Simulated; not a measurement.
**Predicting a coupling of Sr2CrSbO6 from a short series in U**

One exchange coupling of Sr2CrSbO6 was computed for several values of U. Fit a simple law to all rows but one, and predict the row left out.

Method: LDA with U = 3.5 eV on Cr d; plane-wave spin-polarised DFT, collinear, default PAW files, exchange couplings from one run's states.

**1. Set-up**

It takes space group Fm-3m (No. 225, cubic). The conventional cell has a = 7.998 Å, b = 7.998 Å, c = 7.998 Å, α = 90.00°, β = 90.00°, γ = 90.00°. Nearest to Sr lie 12 O at 2.83 Å. Nearest to Cr lie 6 O at 2.01 Å. Nearest to Sb lie 6 O at 1.99 Å. Nearest to O lie 1 Sb at 1.99 Å and 1 Cr at 2.01 Å and 4 Sr at 2.83 Å. Farther neighbours and most contacts between anions are not listed.

Structure file:

```cif
data_structure
_symmetry_space_group_name_H-M 'Fm-3m'
_symmetry_Int_Tables_number 225
_cell_length_a 7.9978
_cell_length_b 7.9978
_cell_length_c 7.9978
_cell_angle_alpha 90.000
_cell_angle_beta 90.000
_cell_angle_gamma 90.000
_cell_volume 511.58
loop_
_atom_site_label
_atom_site_type_symbol
_atom_site_symmetry_multiplicity
_atom_site_Wyckoff_symbol
_atom_site_fract_x
_atom_site_fract_y
_atom_site_fract_z
_atom_site_occupancy
Sr1 Sr 8 c 0.25000 0.75000 0.75000 1
Cr1 Cr 4 a 0.00000 0.00000 0.00000 1
Sb1 Sb 4 b 0.50000 0.00000 0.00000 1
O1 O 24 e 0.25157 0.00000 0.00000 1
```

**2. The reference run**

The input, input.yaml:

```yaml
crystal:
  lattice:
    - [0.0, 3.9988962, 3.9988962]
    - [3.9988962, 0.0, 3.9988962]
    - [3.9988962, 3.9988962, 0.0]
  atoms:
    - { symbol: Sr, position: [0.25, 0.25, 0.25] }
    - { symbol: Sr, position: [0.75, 0.75, 0.75] }
    - { symbol: Cr, position: [0.0, 0.0, 0.0], spin: 2.5 }
    - { symbol: Sb, position: [0.5, 0.5, 0.5] }
    - { symbol: O, position: [0.74843302, 0.25156698, 0.25156698] }
    - { symbol: O, position: [0.25156698, 0.74843302, 0.74843302] }
    - { symbol: O, position: [0.25156698, 0.74843302, 0.25156698] }
    - { symbol: O, position: [0.74843302, 0.25156698, 0.74843302] }
    - { symbol: O, position: [0.25156698, 0.25156698, 0.74843302] }
    - { symbol: O, position: [0.74843302, 0.74843302, 0.25156698] }
magnetization:
  spin_polarized: true
kpoints:
  mp_grid: { grid: [6, 6, 6] }
  band_path:
    path:
      - [0.0, 0.0, 0.0]
      - [0.5, 0.0, 0.5]
      - [0.625, 0.25, 0.625]
      - [0.375, 0.375, 0.75]
      - [0.0, 0.0, 0.0]
      - [0.5, 0.5, 0.5]
      - [0.5, 0.25, 0.75]
    npoints: 11
hamiltonian:
  xc: lda
  hubbard:
    sites: [{ species: Cr, l: d, u_eff: 3.5, starting_ns: occupation_matrices }]
    projectors: ortho-atomic
scf:
  occupations: { method: fermi_dirac, width: 0.05 }
  lower_state_search: "off"
output:
  write_bands: true
  eigenstates:
    nscf_kmesh: { grid: [6, 6, 6] }
    top_band: c86
    exchange_couplings: { magnetic: [{ species: Cr }] }
checkpoint:
  read: ground.run
```

Started as:

```sh
$ dft run input.yaml --threads 4 --pin off --max-ram 15360MiB --backend cpu --events-out ev --progress --plain --runs-dir out
```

Numbers of over 12 decimals in the logs are rounded to 6 here.

Output:

```text
[...]
k-point 0 ↑: bands = [... 39 lower, 8.6758, 8.6758, 9.2599, 9.2599, 9.2599, 12.3049, 13.0357, 13.0357, ... 7 higher]
  k-point 1 ↑: bands = [... 39 lower, 8.8891, 8.8891, 9.0479, 9.0479, 9.1752, 12.7520, 12.8024, 12.8024, ... 7 higher]
  k-point 2 ↑: bands = [... 39 lower, 8.7199, 8.7758, 8.9577, 9.0416, 9.0416, 12.4346, 12.4346, 13.5509, ... 7 higher]
  k-point 15 ↓: bands = [... 39 lower, 8.3465, 8.9834, 12.2624, 13.5178, 13.7397, 13.8859, 14.4760, 16.3080, ... 7 higher]
Occupation matrices written to <dir>
[key lines of the parts left out:]
SCF converged after 11 iterations
Magnetization: 3.0000 μB (44.0000 up, 41.0000 down)
Free energy (F): -19884.685980 eV
Fermi energy:    10.119342 eV
```

Elapsed: 73 s, on 4 threads of Arm Neoverse V2, shared host; peak memory 1.7 GiB; 4.8 min of CPU time.

The state is ferromagnetic, the couplings are taken by the formula for constrained moments, and E = −Σ J_ij e_i·e_j over ordered pairs of unit vectors. The series follows the Cr–Cr pairs at 5.66 Å that are the strongest in this run. The other runs read the same saved state with another U_eff and converge it again.

**3. The series**

| U (eV) | J (meV) | mean-field temperature (K) | largest moment (μB) | cheapest rotation on the mesh | gap |
| --- | --- | --- | --- | --- | --- |
| 1.75 | -0.6411 | 19.2 | 2.40 | negative | open |
| 2.62 | -0.6031 | 17.9 | 2.43 | negative | open |
| 3.5 | -0.5614 | 16.7 | 2.45 | negative | open |
| 4.38 | ? | ? | ? | ? | ? |
| 5.25 | -0.5157 | 15.4 | 2.49 | negative | open |

The cheapest rotation is the lowest energy of a small turn of the moments; a negative one marks a state that is not the lowest by its couplings. Wanted: J at U = 4.38 eV.

**4. The fit**

As a first guess: antiferromagnetic exchange by virtual hops, direct or through an anion, goes as t²/(U + Δ) in its simplest form, with a hopping t and an offset Δ that U does not change. Then 1/|J| is a straight line in U: 1/|J| = a + b U.

| x = U | y = 1/\|J\| | x − x̄ | y − ȳ | fit |
| --- | --- | --- | --- | --- |
| 1.75 | 1.560 | -1.53 | -0.175 | 1.568 |
| 2.62 | 1.658 | -0.660 | -0.0765 | 1.663 |
| 3.5 | 1.781 | 0.220 | 0.0467 | 1.759 |
| 5.25 | 1.939 | 1.97 | 0.205 | 1.949 |

With x̄ = 3.280 and ȳ = 1.735, least squares gives b = Σ(x − x̄)(y − ȳ)/Σ(x − x̄)² = 0.1090 and a = ȳ − b x̄ = 1.377. At x = 4.38 the line gives y = 1.854, so J = -0.539 meV.

**5. What came out**

* J predicted by the fit: -0.539 meV
* J of the withheld run: -0.533 meV
* mean-field temperature of the withheld run: 15.9 K
* largest moment of the withheld run: 2.47 μB
* its cheapest rotation and gap: negative, open

**Reading.** The fit predicts -0.539 meV, and the withheld run gave -0.533 meV: a miss of 1.2 %. The line holds the rows used within 2 % of J. The ratio a/b = 13 eV is the offset Δ of this form, an effective number. In 5 of the 5 runs the program gave no Tyablikov temperature (state not lowest). In every row the state is not the lowest by its own couplings, so another order may lie lower. Where the cheapest rotation is negative the state is not the lowest by its own couplings, or nearly so, and the mean-field temperature can be that of another order; the fit is made on J alone.

What this leaves open: Temperatures are mean-field values for classical spins, which lie above the model's own transition. The cell is a computed entry of a database, at its computed volume; whether it is the phase that this substance takes at low temperature was not checked, so the results belong to this structure alone. The program's own search for lower states was off in the run that this rests on.

[Logs and program files are shortened in this print: banners, set-up blocks, solver, clock and traceback lines can be left out without a mark of their own.]

[Logs are printed without paths, hosts, clocks, repeated set-up lines and the standing remarks that a program may print on its own settings, such as how far it seeks lower states.]

[Hosts, paths, dates, database ids (printed as entryN), source tags and the programs' standing remarks are cut or masked in the printed files.]

[Where a cell is said to come from a database of computed structures, the database is the Materials Project.]
